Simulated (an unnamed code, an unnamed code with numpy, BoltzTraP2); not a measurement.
# HCl: |S| of electrons against n = N_ionised, fitted and tested on a withheld row

System: HCl, 1 H and 1 Cl in the cell, space group I4mm. Cell as run: a = 3.832, b = 3.832, c = 3.832 Å, angles 118.6, 118.6, 92.5°, 2 atoms. From the study “HCl: polar coupling, polarons and model mobilities”.

Method: DFT PBEsol, scalar-relativistic, plane waves, PAW (unnamed code). Settings shared by all rows: cutoff 420 eV. The relaxation-time mobilities include in-scattering, computed again from the inputs after a first pass without it. The continuum model cannot tell whether a carrier traps itself on a few atoms, as holes do in many halides and oxides. Two models stand side by side: the polaron model dresses the carrier and counts polar modes alone, while the relaxation-time model keeps the bare mass and adds acoustic and impurity scattering, so their mobilities need not agree. Hellwarth's formula also reads low where kT is well under the phonon energy, by about 3kT/2ħω. These are closed-form models on parabolic, isotropic bands, good for trends.

Parabolic valleys; elastic rates added, polar scattering with in-scattering (Rode's ladder).

Results; the value marked ? is withheld:

```
n = N_ionised (cm⁻³)  |S| of electrons (μV/K)
            1.000e15                      986
            1.000e16                      802
            1.000e17                      628
            1.000e18                        ?
            1.000e19                      226
            1.000e20                       69
```

**Question.** Fit the rows given and predict the |S| of electrons at n = N_ionised = 1.000e18 cm⁻³.

**Law.** For a non-degenerate semiconductor the Seebeck coefficient moves by (k/e) ln 10 = 198 μV/K for each decade of carriers, a straight line in log10 n. Only rows with |S| over 200 μV/K (a picked bound, near the onset of degeneracy) and past any maximum of |S| are used. In symbols, S = c0 + c1 log10 n, with |S| of electrons in μV/K.

**Fit.** Least squares on 4 rows: the means are 16.75 for log10 n and 660.5 for the value; the sums about the means are Sxx = 8.75 and Sxy = -1661.5. So c1 = Sxy/Sxx = -189.89 and c0 = 660.5 − c1 × 16.75 = 3841.09.

```
n = N_ionised (cm⁻³)  log10 n  computed    fit  computed − fit
            1.000e15       15       986  992.7            -6.7
            1.000e16       16       802  802.9            -0.9
            1.000e17       17       628  613.0            15.0
            1.000e19       19       226  233.2            -7.2
```

The slope is -190 μV/K a decade, 96 % of the non-degenerate 198.

**Prediction.** At n = N_ionised = 1.000e18 cm⁻³, log10 n = 18, so the law predicts 423.1 μV/K. The computed value is 440 μV/K, 16.9 above the prediction (4.0 % of it). The row lies between fitted rows, so this is an interpolation. The miss is 1.9 times the rms residual of the fit, 9.0.

Measured cost of this study's runs, whether or not they are used above (PBEsol, HCl, 2 atoms), all on 2 threads of Arm Neoverse V2, shared host:

| program | run | k-mesh | cutoff | dense mesh | runs | wall time |
| --- | --- | --- | --- | --- | --- | --- |
| unnamed code | SCF | 6×6×6 | 420 eV | – | 1 | 0.88 s |
| unnamed code | cell relaxation | 8×8×8 | 420 eV | – | 3 | 3.2 to 31 s each |
| unnamed code | SCF, dense-mesh levels and bands, from a saved state | 8×8×8 | 420 eV | 16×16×16 | 1 | 9.4 s |
| unnamed code | SCF and states at listed k-points, from a saved state | 8×8×8 | 420 eV | – | 1 | 4.2 s |
| BoltzTraP2 | BoltzTraP2 interpolation and integration | – | – | 16×16×16 | 2 | 3.9 to 5.9 s each |
| unnamed code | relaxation of atoms and states at listed k-points | 6×6×6 | 420 eV | – | 6 | 2 to 3.5 s each |
| unnamed code | relaxation of atoms | 6×6×6 | 420 eV | – | 2 | 1.4 to 1.9 s each |
| unnamed code | DFPT phonons | 8×8×8 | 420 eV | – | 1 | 30 s |
| unnamed code | SCF | 8×8×8 | 979.6 eV | – | 1 | 6.7 s |
| unnamed code | SCF, dense-mesh levels and bands, from a saved state | 8×8×8 | 979.6 eV | 16×16×16 | 1 | 37 s |
| unnamed code | SCF and states at listed k-points, from a saved state | 8×8×8 | 979.6 eV | – | 1 | 17 s |

[Launcher and loader lines and one remark on files are left out of these logs.]

[Logs are printed without paths, hosts, clocks, repeated set-up lines and the standing remarks that a program may print on its own settings, such as how far it seeks lower states.]

[Hosts, paths, dates, database ids (printed as entryN), source tags and the programs' standing remarks are cut or masked in the printed files.]
